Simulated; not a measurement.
# The vacancy V_Sr in SrO (Fm-3m) at charge −2

Wanted: the geometry of V_Sr at charge −2 in SrO (Fm-3m), and the states that it brings. We take a cell of 64 host atoms with 1 Sr taken out.

Method: plane-wave PAW DFT, r2SCAN; relaxation and single points of a defect supercell at fixed charge in a uniform background.

## (1) The starting structure

The cell holds 63 atoms: 31 Sr and 32 O. Cell: a = 10.321 Å, b = 10.321 Å, c = 10.321 Å, α = 90.0°, β = 90.0°, γ = 90.0°. It derives from SrO (space group Fm-3m). Nearest the centre at fractional (0.250, 0.500, 0.500): O16 at 2.58 Å, O30 at 2.58 Å, O31 at 2.58 Å, O23 at 2.58 Å, O28 at 2.58 Å, O60 at 2.58 Å, Sr10 at 3.65 Å, Sr4 at 3.65 Å. The cell carries charge −2.

As a file:

```xyz
63
Lattice="10.3205 0.0000 0.0000 0.0000 10.3205 0.0000 0.0000 0.0000 10.3205" Properties=species:S:1:pos:R:3 pbc="T T T"
Sr    0.0000    0.0000    2.5801
Sr    0.0000    2.5801    0.0000
Sr    2.5801    0.0000    0.0000
Sr    2.5801    2.5801    2.5801
O     0.0000    0.0000    0.0000
O     0.0000    2.5801    2.5801
O     2.5801    0.0000    2.5801
O     2.5801    2.5801    0.0000
Sr    0.0000    0.0000    7.7404
Sr    0.0000    2.5801    5.1603
Sr    2.5801    0.0000    5.1603
Sr    2.5801    2.5801    7.7404
O     0.0000    0.0000    5.1603
O     0.0000    2.5801    7.7404
O     2.5801    0.0000    7.7404
O     2.5801    2.5801    5.1603
Sr    0.0000    5.1603    2.5801
Sr    0.0000    7.7404    0.0000
Sr    2.5801    5.1603    0.0000
Sr    2.5801    7.7404    2.5801
O     0.0000    5.1603    0.0000
O     0.0000    7.7404    2.5801
O     2.5801    5.1603    2.5801
O     2.5801    7.7404    0.0000
Sr    0.0000    5.1603    7.7404
Sr    0.0000    7.7404    5.1603
Sr    2.5801    7.7404    7.7404
O     0.0000    5.1603    5.1603
O     0.0000    7.7404    7.7404
O     2.5801    5.1603    7.7404
O     2.5801    7.7404    5.1603
Sr    5.1603    0.0000    2.5801
Sr    5.1603    2.5801    0.0000
Sr    7.7404    0.0000    0.0000
Sr    7.7404    2.5801    2.5801
O     5.1603    0.0000    0.0000
O     5.1603    2.5801    2.5801
O     7.7404    0.0000    2.5801
O     7.7404    2.5801    0.0000
Sr    5.1603    0.0000    7.7404
Sr    5.1603    2.5801    5.1603
Sr    7.7404    0.0000    5.1603
Sr    7.7404    2.5801    7.7404
O     5.1603    0.0000    5.1603
O     5.1603    2.5801    7.7404
O     7.7404    0.0000    7.7404
O     7.7404    2.5801    5.1603
Sr    5.1603    5.1603    2.5801
Sr    5.1603    7.7404    0.0000
Sr    7.7404    5.1603    0.0000
Sr    7.7404    7.7404    2.5801
O     5.1603    5.1603    0.0000
O     5.1603    7.7404    2.5801
O     7.7404    5.1603    2.5801
O     7.7404    7.7404    0.0000
Sr    5.1603    5.1603    7.7404
Sr    5.1603    7.7404    5.1603
Sr    7.7404    5.1603    5.1603
Sr    7.7404    7.7404    7.7404
O     5.1603    5.1603    5.1603
O     5.1603    7.7404    7.7404
O     7.7404    5.1603    7.7404
O     7.7404    7.7404    5.1603
```

The host's dielectric constants go in as inputs: 3.86 for the electrons alone, 21.43 with the ions, computed on the host (DFPT, PBEsol, on the r2SCAN cell), and a cell off the functional's own equilibrium shifts the ionic part.

The cell's shortest repeat is 10.3 Å.

## (2) Relaxation, r2SCAN

Each atom starts 0.05 Å or so off its site in a random direction: a symmetric start keeps its symmetry, and would miss off-centre moves and Jahn–Teller distortions. Forces are taken at one point at (¼, ¼, ¼). The cell holds 2 electrons more than the neutral one, with a uniform background that keeps it neutral on the whole.

File qm2.relax/input.yaml:

```yaml
crystal:
  lattice:
    - [5.16027195, 0.0, 0.0]
    - [0.0, 5.16027195, 0.0]
    - [0.0, 0.0, 5.16027195]
  atoms:
    - { symbol: Sr, position: [0.0, 0.0, 0.5] }
    - { symbol: Sr, position: [0.0, 0.5, 0.0] }
    - { symbol: Sr, position: [0.5, 0.0, 0.0] }
    - { symbol: Sr, position: [0.5, 0.5, 0.5] }
    - { symbol: O, position: [0.0, 0.0, 0.0] }
    - { symbol: O, position: [0.0, 0.5, 0.5] }
    - { symbol: O, position: [0.5, 0.0, 0.5] }
    - { symbol: O, position: [0.5, 0.5, 0.0] }
  supercell: [2, 2, 2]
  defects: [{ vacancy: 26 }]
total_charge: -2
basis:
  ecutwfc: 500
  xc_grid: 2
hamiltonian:
  xc: r2scan
  pseudopotentials: { kind: paw, paw: { folder: soft_1 } }
kpoints:
  mp_grid: { grid: [1, 1, 1], shift: [0.25, 0.25, 0.25] }
scf:
  occupations: { method: fixed }
  max_iter: 100
output:
  forces: true
  charged_corrections: { epsilon: 3.86, static_epsilon: 21.43 }
relax:
  f_tol: 0.02
  max_steps: 80
  random_displacement: { amplitude: 0.05, seed: 6026 }
checkpoint:
  write: "../qm2.relax.run"
  compress: false
  write_wavefunctions: true
  write_every: 100000
```

Launch:

```
dft run input.yaml --threads 4 --pin off --max-ram 15073MiB --backend cpu --events-out ev --progress --plain --runs-dir out
```

Numbers of over 12 decimals in the logs are rounded to 6 here.

Output:

```text
[... repeated set-up lines and file paths are left out, and long positions are rounded to six places ...]
Engine: dft, aarch64-unknown-linux-gnu
Pseudopotentials: kind: paw
Pseudopotential: Sr, paw, valence charge 10, recommended cutoff 500 eV (meta_gga), soft_1/Sr.paw
Pseudopotential: O, paw, valence charge 6, recommended cutoff 500 eV (meta_gga), soft_1/O.paw
Functional definition: r2SCAN
  parameter k0 = 0.174
  parameter k1 = 0.065
  parameter a1 = 4.9479
  exchange = r2scan_x(k0 = k0, k1 = k1, a1 = a1)
  correlation = r2scan_c
Crystal: 63 atoms, lattice volume = 1099.279 Å³
Basis set: ecut = 500 eV, 28017 PW (Γ), exchange–correlation on 160×160×160 points (8 copies of the dense FFT grid, shifted against one another)
Bands: 315, of which v1, the nominal top of the filled ones, is band 252 counted from 1 (251 counted from 0)
Symmetry: 1 space group operations
k-points: 1
Non-local potential: Sr, projectors of the file, l = 0: 3, l = 1: 2, l = 2: 2
Non-local potential: O, projectors of the file, l = 0: 2, l = 1: 2, l = 2: 1
PAW form: soft (Blöchl's): semilocal exchange-correlation on the pseudo side does not see the compensation charge
PAW frozen core: Sr, regenerated for the run's functional (the file was generated under x = pbe(κ = 0.804, μ = 0.219515), c = pbe(β = 0.066725))
PAW frozen core: O, regenerated for the run's functional (the file was generated under x = pbe(κ = 0.804, μ = 0.219515), c = pbe(β = 0.066725))
PAW one-centre angular grid: Sr, 302 points (default); XC on 160 Gauss nodes
PAW one-centre angular grid: O, 302 points (default); XC on 160 Gauss nodes
Initial density: superposition of atomic densities (chi_scale 0.1, normalization cell, long waves kept (reshape's long-wave potential 0.33 eV rms))
Initial wavefunctions: pseudopotential atomic-orbital guess
Functional: x = r2scan, c = r2scan; τ floored in thin density (d = 2e-4 eV/Å³)
SCF iter   1: F=—  HF=-128487.982042 eV  |F-HF|=—  |Δ(HF+E_count)|=         —  Δρ=8.07e-2  dr2=5.82e1  dr2_τ=2.29e0  ethr=3.10e-3  ⟨swp⟩=7.0  Hψ=1133  notcnv=0  defer=57
preconditioner: auto → Resta (q_TF=auto, 2.396 Å⁻¹)  ε∞=3.3  [insulator: Δε(μ)=1.474 eV  Ē_g=15.621 eV  n_scr=250 (ndim 8)  ℏωp=23.5 eV  f_vac=0.002  ε∞_Penn≈3.3]
SCF iter   2: F=—  HF=-128485.754024 eV  |F-HF|=—  |Δ(HF+E_count)|=    2.23e0  Δρ=3.30e-2  dr2=1.48e1  dr2_τ=2.22e0  ethr=3.10e-3  ⟨swp⟩=3.0  Hψ=644  notcnv=0  defer=60
SCF iter   3: F=—  HF=-128484.744235 eV  |F-HF|=—  |Δ(HF+E_count)|=    1.01e0  Δρ=1.60e-2  dr2=3.36e0  dr2_τ=1.25e-1  ethr=2.93e-3  ⟨swp⟩=3.0  Hψ=560  notcnv=0  defer=60
SCF iter   4: F=—  HF=-128485.845591 eV  |F-HF|=—  |Δ(HF+E_count)|=    1.10e0  Δρ=5.82e-3  dr2=2.92e-1  dr2_τ=4.41e-2  ethr=6.67e-4  ⟨swp⟩=3.0  Hψ=485  notcnv=0  defer=61
SCF iter   5: F=—  HF=-128485.839328 eV  |F-HF|=—  |Δ(HF+E_count)|=   6.26e-3  Δρ=3.03e-3  dr2=9.43e-2  dr2_τ=1.02e-2  ethr=5.79e-5  ⟨swp⟩=3.0  Hψ=533  notcnv=0  defer=61
SCF iter   6: F=—  HF=-128485.830491 eV  |F-HF|=—  |Δ(HF+E_count)|=   8.84e-3  Δρ=5.51e-4  dr2=2.85e-3  dr2_τ=3.47e-4  ethr=1.87e-5  ⟨swp⟩=2.0  Hψ=455  notcnv=0  defer=61
SCF iter   7: F=—  HF=-128485.828945 eV  |F-HF|=—  |Δ(HF+E_count)|=   1.55e-3  Δρ=2.71e-4  dr2=7.14e-4  dr2_τ=7.04e-5  ethr=5.66e-7  ⟨swp⟩=2.0  Hψ=467  notcnv=0  defer=61
SCF iter   8: F=—  HF=-128485.828879 eV  |F-HF|=—  |Δ(HF+E_count)|=   6.64e-5  Δρ=7.95e-5  dr2=8.15e-5  dr2_τ=8.36e-6  ethr=1.42e-7  ⟨swp⟩=2.0  Hψ=480  notcnv=0  defer=61
SCF iter   9: F=—  HF=-128485.828909 eV  |F-HF|=—  |Δ(HF+E_count)|=   3.03e-5  Δρ=3.38e-5  dr2=1.47e-5  dr2_τ=1.42e-6  ethr=1.62e-8  ⟨swp⟩=2.0  Hψ=453  notcnv=0  defer=61
SCF iter  10: F=-128485.828908 eV  HF=-128485.828912 eV  |F-HF|=3.77e-6  |Δ(HF+E_count)|=   2.78e-6  Δρ=2.40e-5  dr2=5.76e-6  dr2_τ=6.18e-7  ethr=1.98e-9  ⟨swp⟩=5.0  Hψ=942  notcnv=0
SCF 1 converged in 10 iterations: F = -128485.828908 eV  dr2 = 5.76e-6
  greatest PAW one-centre occupation: 0.989 electrons in one spin orbital (limit 2), on the Sr atom at site 10 (counted from 0), in its partial waves of l = 0
relax step   1: F+E_penalty+E_count = -128485.82890828 eV  Δ(F+E_penalty+E_count) = +0.000e0 eV  max|allowed force component| = 2.012e0 eV/Å  Δτ_max = 0.0000 Å  (10 SCF iters, dr2 threshold 1.00e-5 eV, accepted)
[... the SCF cycles and remarks between the steps are left out from here to the last step ...]
relax step   2: F+E_penalty+E_count = -128487.99169137 eV  Δ(F+E_penalty+E_count) = -2.163e0 eV  max|allowed force component| = 5.636e-1 eV/Å  Δτ_max = 0.1969 Å  (7 SCF iters, dr2 threshold 1.00e-4 eV, accepted)
relax step   3: F+E_penalty+E_count = -128488.24947361 eV  Δ(F+E_penalty+E_count) = -2.578e-1 eV  max|allowed force component| = 1.875e-2 eV/Å  Δτ_max = 0.0744 Å  (6 SCF iters, dr2 threshold 1.98e-5 eV, accepted)
iter 1 solved again at ethr=1.71e-9 eV; its pass at ethr=3.10e-3 eV (dr2=8.62e-6 eV) is discarded
SCF iter   1: F=—  HF=-128488.249476 eV  |F-HF|=—  |Δ(HF+E_count)|=         —  Δρ=3.18e-5  dr2=8.63e-6  dr2_τ=8.57e-7  ethr=1.71e-9  ⟨swp⟩=1.0  Hψ=815  notcnv=0  defer=61
SCF iter   2: F=—  HF=-128488.249477 eV  |F-HF|=—  |Δ(HF+E_count)|=   5.29e-7  Δρ=1.43e-5  dr2=1.68e-6  dr2_τ=2.92e-7  ethr=1.71e-9  ⟨swp⟩=2.0  Hψ=458  notcnv=0  defer=61
SCF iter   3: F=—  HF=-128488.249477 eV  |F-HF|=—  |Δ(HF+E_count)|=   4.59e-7  Δρ=7.52e-6  dr2=5.79e-7  dr2_τ=4.31e-8  ethr=3.33e-10  ⟨swp⟩=2.0  Hψ=355  notcnv=0  defer=61
SCF iter   4: F=-128488.249477 eV  HF=-128488.249477 eV  |F-HF|=8.16e-9  |Δ(HF+E_count)|=   3.74e-7  Δρ=1.23e-6  dr2=2.31e-8  dr2_τ=9.27e-10  ethr=1.98e-11  ⟨swp⟩=3.0  Hψ=1322  notcnv=0
SCF 4 converged in 4 iterations: F = -128488.249477 eV  dr2 = 2.31e-8
relax step   4: F+E_penalty+E_count = -128488.24947738 eV  Δ(F+E_penalty+E_count) = -3.772e-6 eV  max|allowed force component| = 1.851e-2 eV/Å  Δτ_max = 0.0000 Å  (4 SCF iters, accepted)
NSCF: frozen V_eff on 1 k-points
the band table was solved once a step of the walk had ended and its energy, with any forces and stress, was formed, with the checks that follow a solve (1589 applications of the Hamiltonian). They found nothing against the state; [...]
iter 1 solved again at ethr=4.59e-12 eV; its pass at ethr=3.10e-3 eV (dr2=2.32e-8 eV) is discarded
SCF iter   1: F=—  HF=-128488.249477 eV  |F-HF|=—  |Δ(HF+E_count)|=         —  Δρ=1.23e-6  dr2=2.31e-8  dr2_τ=9.30e-10  ethr=4.59e-12  ⟨swp⟩=2.0  Hψ=1017  notcnv=0
SCF iter   2: F=-128488.249477 eV  HF=-128488.249477 eV  |F-HF|=4.98e-9  |Δ(HF+E_count)|=   5.36e-9  Δρ=7.28e-7  dr2=1.05e-8  dr2_τ=2.13e-10  ethr=4.58e-12  ⟨swp⟩=3.0  Hψ=736  notcnv=0
SCF 5 converged in 2 iterations: F = -128488.249477 eV  dr2 = 1.05e-8
NSCF: frozen V_eff on 1 k-points
the band table was solved once a step of the walk had ended and its energy, with any forces and stress, was formed, with the checks that follow a solve (1038 applications of the Hamiltonian). They found nothing against the state; [...]
SCF converged after 2 iterations
Free energy (F): -128488.249477 eV
Harris-Foulkes:  -128488.249477 eV  (|F-HF|=4.98e-9)
Internal energy: -128488.249477 eV  (E = F + TS)
E sigma→0 (E₀):  -128488.249477 eV
Fermi energy:    7.475936 eV
--- Per-component energies (eV) ---
  E_band       = -2370.535603
  E_kinetic    = 12767.749365
  E_local      = -28818.775592  (includes V_loc(G=0)·N_el)
  E_nonlocal   = 8870.283782
  E_hartree    = 7882.275525
  E_xc         = -7468.614858
  E_vxc        = -8677.804737  (∫ρ·V_xc dr)
  E_paw        = -89330.984071  (= ΣΔE_a)
  E_vpaw       = -2775.498631  (= ΣTr[D̂ρ^β])
  E_aug_tail   = 0.008719  (compensation charges beyond the density's cutoff)
  E_vtau       = 498.948570  (kinetic-family band-sum trace: ∫τ·v_τ [+ j·A + Jᵃ·Aᵃ] dr)
  E_ewald      = -32384.643109
  E_core_change = -5.549238  (= ΣΔE_core)
  E_smearing   = -0.000000  (= −TS)
  E_closure    = 0.000000  (closes the sum)
  E_deformation_potential = -36.181306  (in the stress; not in F)
  Σ components = -128488.249477   (vs F -128488.249477, Δ=0.00e0)
--- Forces (eV/Å), atoms counted from 1 ---
  atom   1  Sr    -0.00573742     0.00181219     0.00046577
  atom   2  Sr    -0.00968863    -0.00179854     0.00307622
  [... 1 atom left out ...]
  atom   4  Sr     0.00202903    -0.00196054     0.00296872
  [... 5 atoms left out ...]
  atom  10  Sr     0.00515903     0.00415751     0.00323359
  [... 5 atoms left out ...]
  atom  16  O     -0.00218853     0.01672642    -0.00334633
  [... 3 atoms left out ...]
  atom  20  Sr     0.00646044    -0.00565628    -0.00155408
  [... 2 atoms left out ...]
  atom  23  O     -0.00870737     0.00222490     0.01125307
  [... 3 atoms left out ...]
  atom  27  Sr     0.00234840    -0.00333066     0.00518963
  atom  28  O      0.01379149    -0.00514110     0.00244982
  [... 1 atom left out ...]
  atom  30  O     -0.00470595    -0.00295031    -0.00868774
  atom  31  O     -0.00288639    -0.01329528    -0.00175144
  [... 28 atoms left out ...]
  atom  60  O     -0.01862271    -0.00413013    -0.00235089
  [... 3 atoms left out ...]
  max |Σ_I F_I| component: 3.17e-2 eV/Å
--- Charged-cell corrections in eV (Makov–Payne, q = -2.000 e, ε = 21.430) ---
  F (periodic)     = -128488.249477  (uncorrected; the corrections below are reported, never added to it)
  E_corr1          = +0.369455  (monopole, q²α_M/2εL)
  F Makov-Payne    = -128487.880022  (F + E_corr1; no measured alignment; for a localised charge, not one spread in a band: unchecked)
  no potential alignment in this run, which stands beside a crystal: run the host's input off dft write-host-input, and read the two finished runs by dft place-levels (neither reads a slab, a wire or a sheet, whose cell leaves a vacuum)
--- Band table (eV) ---
  k-point 0: bands = ["-26.3162", "-26.2830", "-26.2827", "-26.2822", [... 307 left out ...] "15.1747", "15.1754", "15.2325", "15.2330"]
--- Relaxed structure (4 steps of the walk, 4 accepted, 0 SCFs on fresh bases) ---
  F+E_penalty+E_count = -128488.24947738 eV   max|allowed force component| = 1.851e-2 eV/Å
  atoms:
    - { symbol: Sr, position: [0.001852, 0.000388, 0.252462] }
    - { symbol: Sr, position: [0.001945, 0.252326, 0.000513] }
    [... 1 atom left out ...]
    - { symbol: Sr, position: [0.249878, 0.257407, 0.257554] }
    [... 5 atoms left out ...]
    - { symbol: Sr, position: [0.006830, 0.257359, 0.500522] }
    [... 5 atoms left out ...]
    - { symbol: O, position: [0.249860, 0.232774, 0.500619] }
    [... 3 atoms left out ...]
    - { symbol: Sr, position: [0.249818, 0.743369, 0.257578] }
    [... 2 atoms left out ...]
    - { symbol: O, position: [0.250065, 0.500244, 0.233040] }
    [... 3 atoms left out ...]
    - { symbol: Sr, position: [0.249889, 0.743179, 0.743292] }
    - { symbol: O, position: [-0.017544, 0.500450, 0.500431] }
    [... 1 atom left out ...]
    - { symbol: O, position: [0.250042, 0.500289, 0.767926] }
    - { symbol: O, position: [0.249961, 0.767821, 0.500552] }
    [... 28 atoms left out ...]
    - { symbol: O, position: [0.517493, 0.500396, 0.500601] }
    [... 3 atoms left out ...]
```

Elapsed: 2.2 min, on 4 threads of Arm Neoverse V2, shared host; peak memory 2.8 GiB; 8.4 min of CPU time.

Relaxation path:

```tsv
step	energy less that of the first step (eV)	largest force component (eV/Å)
1	0.0000	2.0115
2	-2.1628	0.5636
3	-2.4206	0.0188
4	-2.4206	0.0185
```

The atoms that moved most (Å, from the sites as typed, ahead of the random displacement, the mean shift of all atoms taken out):

```tsv
atom	dx	dy	dz	length
O60	0.182	0.001	0.001	0.182
O16	0.000	-0.181	0.001	0.181
O23	0.002	-0.001	-0.181	0.181
O31	0.001	0.180	0.000	0.180
O28	-0.180	0.001	-0.001	0.180
O30	0.001	0.000	0.179	0.179
Sr27	0.000	-0.074	-0.075	0.105
Sr41	-0.074	0.072	0.000	0.104
```

The largest force component ends at 0.0185 eV/Å, within the tolerance of 0.02 eV/Å. The energy fell by 2.42 eV, counted from the randomly displaced start.

The atoms nearest to the centre after the run:

```tsv
atom	distance (Å)
O23	2.755
O16	2.758
O60	2.761
O28	2.761
O31	2.764
O30	2.765
Sr4	3.540
Sr48	3.541
Sr41	3.542
Sr17	3.543
Sr20	3.545
Sr10	3.545
Sr57	3.548
Sr12	3.549
Sr56	3.550
Sr25	3.550
```

(Continued in part 2 of 2.)

[Logs are printed without paths, hosts, clocks, repeated set-up lines and the standing remarks that a program may print on its own settings, such as how far it seeks lower states.]

[Hosts, paths, dates, database ids (printed as entryN), source tags and the programs' standing remarks are cut or masked in the printed files.]

[A defect's name tells the site on which it was built; relaxed atoms can leave that site.]

[For some hosts the program warned that the k-mesh of the response run may be too coarse for force constants and the static dielectric constant; such warnings are not shown here.]
